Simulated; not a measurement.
## How little is enough? Convergence of the optics of MgI2

Aim: the cheapest settings that give the static response of MgI2 within 1 % of the best run.

Main program and level: unnamed code; DFT, PBE, plane-wave PAW, default files, scalar-relativistic, independent-particle optical response without local fields.

The database entry behind the starting cell has ideal inner coordinates that were not refined, so it need not match the best structure at ambient conditions.

## 1. The starting structure

Symmetry: P-3m1, No. 164, trigonal system. Conventional cell: a = 4.140 Å, b = 4.140 Å, c = 6.880 Å, α = 90.00°, β = 90.00°, γ = 120.00°. I has 3 Mg at 2.94 Å nearest. Mg has 6 I at 2.94 Å nearest. Farther neighbours and most contacts between anions are not listed.

## 2. Ground state and bands

First the ground state: is it a metal or has it a gap?

Input file input.yaml:

```yaml
crystal:
  lattice:
    - [4.14, 0.0, 0.0]
    - [-2.07, 3.5853451717, 0.0]
    - [0.0, 0.0, 6.88]
  atoms:
    - { symbol: I, position: [0.6666666667, 0.3333333333, 0.75] }
    - { symbol: I, position: [0.3333333333, 0.6666666667, 0.25] }
    - { symbol: Mg, position: [0.0, 0.0, 0.0] }
kpoints:
  mp_grid: { grid: [6, 6, 4] }
  band_path:
    path:
      - [[0.0, 0.0, 0.0], [0.5, 0.0, 0.0], [0.33333333, 0.33333333, 0.0], [0.0, 0.0, 0.0], [0.0, 0.0, 0.5], [0.5, 0.0, 0.5], [0.33333333, 0.33333333, 0.5], [0.0, 0.0, 0.5]]
      - [[0.5, 0.0, 0.5], [0.5, 0.0, 0.0]]
      - [[0.33333333, 0.33333333, 0.0], [0.33333333, 0.33333333, 0.5]]
    npoints: 5
scf:
  occupations: { method: fermi_dirac, width: 0.05 }
  n_extra_bands: 7
hamiltonian:
  xc: pbe
  pseudopotentials: { kind: paw }
output:
  forces: true
  stress: true
  populations: true
  write_bands: true
```

On the command line:

```console
$ dft run input.yaml --threads 4 --pin off --max-ram 8192MiB --backend cpu --events-out ev --progress --plain --runs-dir out
```

The program printed:

```text
[...]
Crystal: 3 atoms, lattice volume = 102.122 Å³
Basis set: ecut = 420 eV, 1979 PW (Γ), exchange–correlation on 60×60×96 points (8 copies of the dense FFT grid, shifted against one another)
Bands: 29, of which v1, the nominal top of the filled ones, is band 22 counted from 1 (21 counted from 0)
[...]
Space group: P-3m1 (ITA 164), of the structure as read, at distance tolerance 4.7e-5 Å
k-points: 24 of 144
[...]
preconditioner: auto → Resta (q_TF=auto, 2.371 Å⁻¹)  ε∞=2.8  [insulator: Δε(μ)=3.481 eV  Ē_g=10.900 eV  σ=0.050 eV  W_gap=1.00  n_scr=22 (ndim 8)  ℏωp=14.7 eV  f_vac=0.077  D(μ)=0.00/eV (n_scr^D=0)  ε∞_Penn≈2.8]
[...]
SCF 1 converged in 7 iterations: F = -16952.764576 eV  dr2 = 2.21e-9
[...]
SCF converged after 7 iterations
Free energy (F): -16952.764576 eV
[...]
Fermi energy:    6.708737 eV
[...]
```

Elapsed: 1.5 s, on 4 threads of Arm Neoverse V2, shared host; peak memory 0.41 GiB; 5.3 s of CPU time.

There is a gap, 3.47 eV on the path, so no carriers' term is needed. The cell is left with a pressure of 0.7 GPa and forces up to 0.25 eV/Å, as it stands unrelaxed at this level.

## 3. Spectrum

The spectrum is a sum over vertical transitions between filled and empty bands at the fixed density, so many empty bands are needed.

input.yaml, the sections that differ from step 2:

```yaml
kpoints:
  mp_grid: { grid: [6, 6, 4] }
scf:
  occupations: { method: fixed }
output:
  optics:
    e_range: [0, 15]
    de: 0.05
    sigma: 0.15
    nscf_kmesh: { grid: [9, 9, 5] }
    bands: { spectra_wanted_up_to: 15 }
# crystal, hamiltonian: as in step 2
```

The program printed:

```text
[...]
Crystal: 3 atoms, lattice volume = 102.122 Å³
Basis set: ecut = 420 eV, 1979 PW (Γ)
Bands: 27, of which v1, the nominal top of the filled ones, is band 22 counted from 1 (21 counted from 0)
[...]
k-points: 24 of 144
[...]
SCF 1 converged in 10 iterations: F = -16952.764584 eV  dr2 = 8.64e-13
[...]
SCF converged after 10 iterations
Free energy (F): -16952.764584 eV
[...]
Fermi energy:    4.966308 eV
[...]
(head of the table of spectra)
# eps_inf(xx yy zz) = 5.032838 5.032838 4.931737
# eps_inf_bands = all
# eps_inf_summed_bands(xx yy zz) = 4.976231 4.976231 4.874394
# eps_inf_completed(xx yy zz) = 5.032838 5.032838 4.931737
# k_sum = mesh_cells
# eps2_relative_error = 0.0012
# eps_inf_relative_error = 0.0037
# f_sum_n_eff(xx yy zz) = 22.412682 22.412682 22.347125 of n_electrons = 44.000000
# f_sum_n_eff_momentum_only(xx yy zz) = 14.872131 14.872131 14.849125
# n_bands = 55
# n_bands_set_by = photon_energy
# valid_up_to_ev = 22.587524
# evaluated_top_ev = 101.250000
# all_electron_strengths = true
# band_completion = completed
# lanczos_steps = 7
# wanted_up_to_ev = 15.000000
# change_inside_cells = 0.0002 (estimated)
```

Run time: 30 s. Hardware: 4 threads; peak memory 1.2 GiB.

Im ε against photon energy; read off at these points:

| photon energy (eV) | E ∥ x or y | E ∥ z |
| --- | --- | --- |
| 3.00 | 0 | 0 |
| 3.50 | 0.0227 | 0.0109 |
| 4.00 | 0.930 | 0.669 |
| 4.50 | 2.83 | 3.94 |
| 5.00 | 8.34 | 4.69 |
| 5.15 | 8.63 | 4.15 |
| 5.50 | 8.16 | 3.88 |
| 5.65 | 8.92 | 6.37 |
| 6.00 | 8.26 | 12.3 |
| 6.15 | 8.84 | 12.9 |
| 6.50 | 8.67 | 11.4 |
| 7.00 | 9.67 | 8.54 |
| 7.10 | 9.77 | 8.58 |
| 7.50 | 7.80 | 9.14 |
| 8.00 | 6.80 | 7.63 |
| 8.50 | 3.81 | 3.61 |
| 9.00 | 2.63 | 2.24 |
| 9.50 | 2.50 | 2.22 |
| 10.00 | 2.27 | 2.07 |
| 10.50 | 1.82 | 1.50 |
| 11.00 | 1.47 | 1.36 |
| 11.50 | 1.24 | 1.40 |
| 12.00 | 1.01 | 0.984 |
| 12.50 | 0.819 | 0.872 |
| 13.00 | 0.746 | 0.867 |
| 13.50 | 0.632 | 0.750 |
| 14.00 | 0.545 | 0.675 |
| 14.50 | 0.536 | 0.539 |
| 15.00 | 0.593 | 0.502 |

The Im ε (E ∥ x or y) has its highest peak at 7.1 eV. 

## 4. K-mesh of the sum at mesh points

A plain sum over mesh points converges slowly, because sharp features of the joint density of states are sampled at few places.

input.yaml, as its differences from that of step 3:

```diff
@@ -21,3 +21,4 @@
     sigma: 0.15
-    nscf_kmesh: { grid: [9, 9, 5] }
+    nscf_kmesh: { grid: [4, 4, 2] }
+    kdotp_interpolation: "off"
     bands: { spectra_wanted_up_to: 15 }
```

The other runs of the series differ from it in this setting alone.

| k-mesh of the sum at mesh points | electronic dielectric constant ε∞, mean over x, y and z (by symmetry where fewer were run) | against the last (%) | curve against the last (%) | time | memory (GiB) |
| --- | --- | --- | --- | --- | --- |
| 4×4×2 | 5.307 | +6.16 | 41.1 | 2.9 s | 0.38 |
| 5×5×3 | 5.124 | +2.50 | 21.8 | 3.4 s | 0.39 |
| 7×7×4 | 5.015 | +0.33 | 12.7 | 5.7 s | 0.48 |
| 9×9×5 | 5.001 | +0.05 | 7.6 | 8.2 s | 0.61 |
| 12×12×7 | 4.999 | +0.00 | 6.0 | 16 s | 0.99 |
| 16×16×9 | 4.999 | +0.00 | 0.0 | 32 s | 1.7 |

The curve's departure is the area between Im ε of a run and of the last, over the area under the last, as far as both reach. Times are for 4 threads of Arm Neoverse V2, shared host.

The Im ε, E ∥ x or y has structure finer than the step of the table below, so its rows give means over 0.25 eV, whole bins alone (the curve runs from 0 to 15 eV). Peaks (eV: height): 4×4×2 5.000: 16.1, 5.600: 14.1, 6.150: 11.9, 6.750: 12.4, 7.250: 9.15, 8.150: 7.18, 8.650: 6.08; 9×9×5 5.150: 9.01, 5.550: 9.27, 6.450: 9.90, 7.250: 9.94; 16×16×9 5.100: 8.78, 7.100: 9.53.

The runs together, line E ∥ x or y. The Im ε, E ∥ x or y by photon energy; means over each step:

| photon energy (eV) | 4×4×2 | 9×9×5 | 16×16×9 |
| --- | --- | --- | --- |
| 3.00 | 0 | 0 | 0 |
| 3.25 | 0.0439 | 0.00347 | 6.2e-4 |
| 3.50 | 2.37 | 0.187 | 0.0477 |
| 3.75 | 2.97 | 0.282 | 0.359 |
| 4.00 | 0.0965 | 0.967 | 0.929 |
| 4.25 | 0.225 | 1.44 | 1.66 |
| 4.50 | 4.23 | 3.36 | 2.88 |
| 4.75 | 7.94 | 6.21 | 6.28 |
| 5.00 | 14.6 | 7.93 | 8.41 |
| 5.25 | 11.2 | 8.40 | 8.01 |
| 5.50 | 13.0 | 8.70 | 8.36 |
| 5.75 | 10.0 | 8.19 | 8.67 |
| 6.00 | 7.12 | 7.09 | 8.20 |
| 6.25 | 8.24 | 9.30 | 8.82 |
| 6.50 | 6.56 | 9.62 | 8.63 |
| 6.75 | 11.1 | 9.30 | 9.35 |
| 7.00 | 5.56 | 8.84 | 9.39 |
| 7.25 | 8.22 | 9.55 | 9.16 |
| 7.50 | 4.30 | 8.54 | 8.07 |
| 7.75 | 3.31 | 7.69 | 7.75 |
| 8.00 | 6.02 | 6.17 | 6.81 |
| 8.25 | 6.07 | 4.99 | 5.21 |
| 8.50 | 4.84 | 3.77 | 3.80 |
| 8.75 | 4.13 | 3.08 | 3.03 |
| 9.00 | 1.29 | 2.78 | 2.69 |
| 9.25 | 3.60 | 2.62 | 2.38 |
| 9.50 | 4.61 | 2.52 | 2.55 |
| 9.75 | 2.79 | 2.66 | 2.50 |
| 10.00 | 1.28 | 2.25 | 2.23 |
| 10.25 | 2.84 | 1.93 | 1.95 |
| 10.50 | 2.45 | 1.62 | 1.92 |
| 10.75 | 1.76 | 1.72 | 1.58 |
| 11.00 | 1.65 | 1.46 | 1.40 |
| 11.25 | 2.41 | 1.25 | 1.36 |
| 11.50 | 1.23 | 1.29 | 1.27 |
| 11.75 | 1.35 | 1.06 | 1.12 |
| 12.00 | 1.25 | 1.01 | 1.00 |
| 12.25 | 0.563 | 0.857 | 0.903 |
| 12.50 | 0.445 | 0.870 | 0.831 |
| 12.75 | 0.336 | 0.842 | 0.809 |
| 13.00 | 0.464 | 0.845 | 0.731 |
| 13.25 | 0.390 | 0.689 | 0.707 |
| 13.50 | 0.356 | 0.613 | 0.625 |
| 13.75 | 0.454 | 0.529 | 0.591 |
| 14.00 | 0.456 | 0.611 | 0.548 |
| 14.25 | 0.713 | 0.480 | 0.513 |
| 14.50 | 0.585 | 0.476 | 0.554 |
| 14.75 | 0.478 | 0.577 | 0.549 |

From 7×7×4 on, the result stays within 1 % of the last run, at 18 % of its time. The curve still moves by 6 % between the last two runs.

## 5. K-mesh with k·p interpolation

Interpolation inside the mesh's cells should converge on much coarser meshes.

input.yaml, as its differences from that of step 4:

```diff
@@ -21,4 +21,3 @@
     sigma: 0.15
-    nscf_kmesh: { grid: [4, 4, 2] }
-    kdotp_interpolation: "off"
+    nscf_kmesh: { grid: [6, 6, 2] }
     bands: { spectra_wanted_up_to: 15 }
```

The other runs of the series differ from it in this setting alone.

| k-mesh with k·p interpolation | electronic dielectric constant ε∞, mean over x, y and z (by symmetry where fewer were run) | against the last (%) | main peak (eV) | curve against the last (%) | time | memory (GiB) |
| --- | --- | --- | --- | --- | --- | --- |
| 6×6×2 | 5 | +0.02 | 7.08 | 0.1 | 19 s | 0.79 |
| 6×6×3 | 5 | +0.01 | 7.08 | 0.0 | 27 s | 0.88 |
| 9×9×4 | 4.999 | +0.01 | 7.08 | 0.1 | 31 s | 1.1 |
| 9×9×5 | 4.999 | +0.00 | 7.08 | 0.1 | 30 s | 1.2 |
| 15×15×7 | 4.999 | +0.00 | 7.08 | 0.0 | 77 s | 2.1 |

Times are for 4 threads of Arm Neoverse V2, shared host.

The runs together, line E ∥ x or y. Im ε, E ∥ x or y against photon energy; read off at these points:

| photon energy (eV) | 6×6×2 | 9×9×4 | 15×15×7 |
| --- | --- | --- | --- |
| 3.00 | 0 | 0 | 0 |
| 3.50 | 0.0226 | 0.0227 | 0.0226 |
| 4.00 | 0.930 | 0.929 | 0.933 |
| 4.50 | 2.83 | 2.83 | 2.84 |
| 5.00 | 8.34 | 8.34 | 8.34 |
| 5.15 | 8.63 | 8.63 | 8.63 |
| 5.50 | 8.16 | 8.16 | 8.16 |
| 5.65 | 8.92 | 8.92 | 8.92 |
| 6.00 | 8.26 | 8.26 | 8.26 |
| 6.50 | 8.66 | 8.67 | 8.67 |
| 7.00 | 9.68 | 9.68 | 9.68 |
| 7.10 | 9.77 | 9.77 | 9.76 |
| 7.50 | 7.80 | 7.80 | 7.79 |
| 8.00 | 6.81 | 6.80 | 6.80 |
| 8.50 | 3.82 | 3.81 | 3.81 |
| 9.00 | 2.64 | 2.63 | 2.63 |
| 9.50 | 2.51 | 2.51 | 2.51 |
| 10.00 | 2.26 | 2.26 | 2.26 |
| 10.50 | 1.82 | 1.82 | 1.82 |
| 11.00 | 1.47 | 1.47 | 1.47 |
| 11.50 | 1.24 | 1.24 | 1.24 |
| 12.00 | 1.01 | 1.01 | 1.01 |
| 12.50 | 0.822 | 0.821 | 0.818 |
| 13.00 | 0.747 | 0.747 | 0.746 |
| 13.50 | 0.633 | 0.632 | 0.632 |
| 14.00 | 0.545 | 0.545 | 0.544 |
| 14.50 | 0.537 | 0.537 | 0.536 |
| 15.00 | 0.593 | 0.593 | 0.593 |

Even the cheapest run, 6×6×2, lies within 1 % of the last. The whole curve is within 5 % from 6×6×2 on.

## 6. Number of bands

Each empty band adds transitions at higher energy and a little to the static response.

input.yaml, as its differences from that of step 5:

```diff
@@ -21,3 +21,3 @@
     sigma: 0.15
-    nscf_kmesh: { grid: [6, 6, 2] }
-    bands: { spectra_wanted_up_to: 15 }
+    nscf_kmesh: { grid: [9, 9, 5] }
+    bands: { spectra_wanted_up_to: 6 }
```

The other runs of the series differ from it in this setting alone.

| number of bands | ε∞ from the summed bands alone | against the last (%) | main peak (eV) | time | memory (GiB) |
| --- | --- | --- | --- | --- | --- |
| 34 bands | 4.829 | -3.27 | 7.08 | 20 s | 1.1 |
| 43 bands | 4.911 | -1.63 | 7.08 | 26 s | 1.1 |
| 55 bands | 4.942 | -1.00 | 7.08 | 30 s | 1.2 |
| 82 bands | 4.978 | -0.29 | 7.08 | 42 s | 1.4 |
| 124 bands | 4.992 | +0.00 | 7.08 | 59 s | 1.6 |

Times are for 4 threads of Arm Neoverse V2, shared host.

The runs together, line E ∥ x or y. Im ε, E ∥ x or y, 34 bands = 55 bands = 124 bands against photon energy; read off at these points:

photon energy (eV), Im ε, E ∥ x or y, 34 bands = 55 bands = 124 bands and a bar:
```
    3.250       0.00 
    3.500       0.02 
    3.750       0.37 #
    4.000       0.93 ###
    4.250       1.55 #####
    4.500       2.83 #########
    4.750       6.32 ###################
    5.000       8.34 ##########################
    5.150       8.63 ##########################
    5.250       8.33 ##########################
    5.500       8.16 #########################
    5.650       8.92 ###########################
    5.750       8.65 ###########################
    6.000       8.26 #########################
    6.250       8.86 ###########################
    6.500       8.67 ###########################
    6.750       9.12 ############################
    7.000       9.67 ##############################
    7.100       9.77 ##############################
    7.250       9.16 ############################
    7.500       7.80 ########################
```

From 55 bands on, the result stays within 1 % of the last run, at 51 % of its time. With the program's estimate for the higher bands added, the runs give 4.999 to 5.000, so the estimate removes most of this error.

## 7. Basis size

The basis has to describe filled and empty states alike.

input.yaml, as its differences from that of step 6:

```diff
@@ -16,2 +16,4 @@
   pseudopotentials: { kind: paw }
+basis:
+  ecutwfc: 230.0
 output:
@@ -22,2 +24,2 @@
     nscf_kmesh: { grid: [9, 9, 5] }
-    bands: { spectra_wanted_up_to: 6 }
+    bands: { spectra_wanted_up_to: 15 }
```

The other runs of the series differ from it in this setting alone.

| basis size | electronic dielectric constant ε∞, mean over x, y and z (by symmetry where fewer were run) | against the last (%) | main peak (eV) | curve against the last (%) | time | memory (GiB) |
| --- | --- | --- | --- | --- | --- | --- |
| 230 eV | 4.977 | -0.45 | 7.10 | 1.3 | 21 s | 1 |
| 290 eV | 4.996 | -0.06 | 7.09 | 0.2 | 23 s | 1.1 |
| 360 eV | 4.999 | -0.01 | 7.08 | 0.0 | 27 s | 1.1 |
| 420 eV | 4.999 | -0.01 | 7.08 | 0.0 | 30 s | 1.2 |
| 520 eV | 4.999 | -0.00 | 7.08 | 0.0 | 39 s | 1.4 |
| 670 eV | 4.999 | +0.00 | 7.08 | 0.0 | 51 s | 1.7 |

Times are for 4 threads of Arm Neoverse V2, shared host.

Even the cheapest run, 230 eV, lies within 1 % of the last. The whole curve is within 5 % from 230 eV on.

## 8. K-mesh of the static perturbation run

This series holds local fields and the functional's kernel, unlike the sums above. Perturbation theory needs no empty bands, but the field response converges with the mesh more slowly than the energy.

input.yaml, the sections that differ from step 7:

```yaml
kpoints:
  mp_grid: { grid: [4, 4, 2] }
dielectric:
  field_mesh: kpoints
# crystal, scf, hamiltonian: as in step 7
# basis: removed
# output: removed
```

The other runs of the series differ from it in this setting alone.

| k-mesh of the static perturbation run | electronic dielectric constant ε∞, mean over x, y and z (by symmetry where fewer were run) | against the last (%) | time | memory (GiB) |
| --- | --- | --- | --- | --- |
| 4×4×2 | 4.254 | -3.41 | 5.3 s | 0.47 |
| 5×5×3 | 4.35 | -1.22 | 8.6 s | 0.54 |
| 6×6×4 | 4.386 | -0.40 | 16 s | 0.71 |
| 8×8×5 | 4.404 | +0.00 | 32 s | 1.1 |

Times are for 4 threads of Arm Neoverse V2, shared host.

From 6×6×4 on, the result stays within 1 % of the last run, at 51 % of its time.

## 9. Summary of results

```json
{"k-mesh of the sum at mesh points": "7×7×4 (5.015, 5.7 s)", "k-mesh with k·p interpolation": "6×6×2 (5.000, 19 s)", "number of bands": "55 bands (4.942, 30 s)", "basis size": "230 eV (4.977, 21 s)", "k-mesh of the static perturbation run": "6×6×4 (4.386, 16 s)"}
```

Settings that hold the static response within 1 %: k-mesh of the sum at mesh points: 7×7×4; k-mesh of the static perturbation run: 6×6×4; number of bands (summed bands alone): 55 bands; basis size: 230 eV; k-mesh with k·p interpolation: 6×6×2. The static response is most sensitive to the k-mesh of the sum at mesh points, where the cheapest run is off by 6.2 %. For the whole curve within 5 %: k-mesh with k·p interpolation: 6×6×2; basis size: 230 eV. Converging each setting alone doesn't prove that they hold together. Convergence concerns the numerics only. In the base spectrum excitons and phonon-assisted transitions are missing, and so are local fields; PBE gaps are as a rule too small, which pulls the onset down and ε∞ up. In the base run ε includes the program's bounded estimate of what the bands above those summed add. Spin-orbit coupling is left out although heavy atoms are present.

[Logs are printed without paths, hosts, clocks, repeated set-up lines and the standing remarks that a program may print on its own settings, such as how far it seeks lower states.]

[Hosts, paths, dates, database ids (printed as entryN), source tags and the programs' standing remarks are cut or masked in the printed files.]
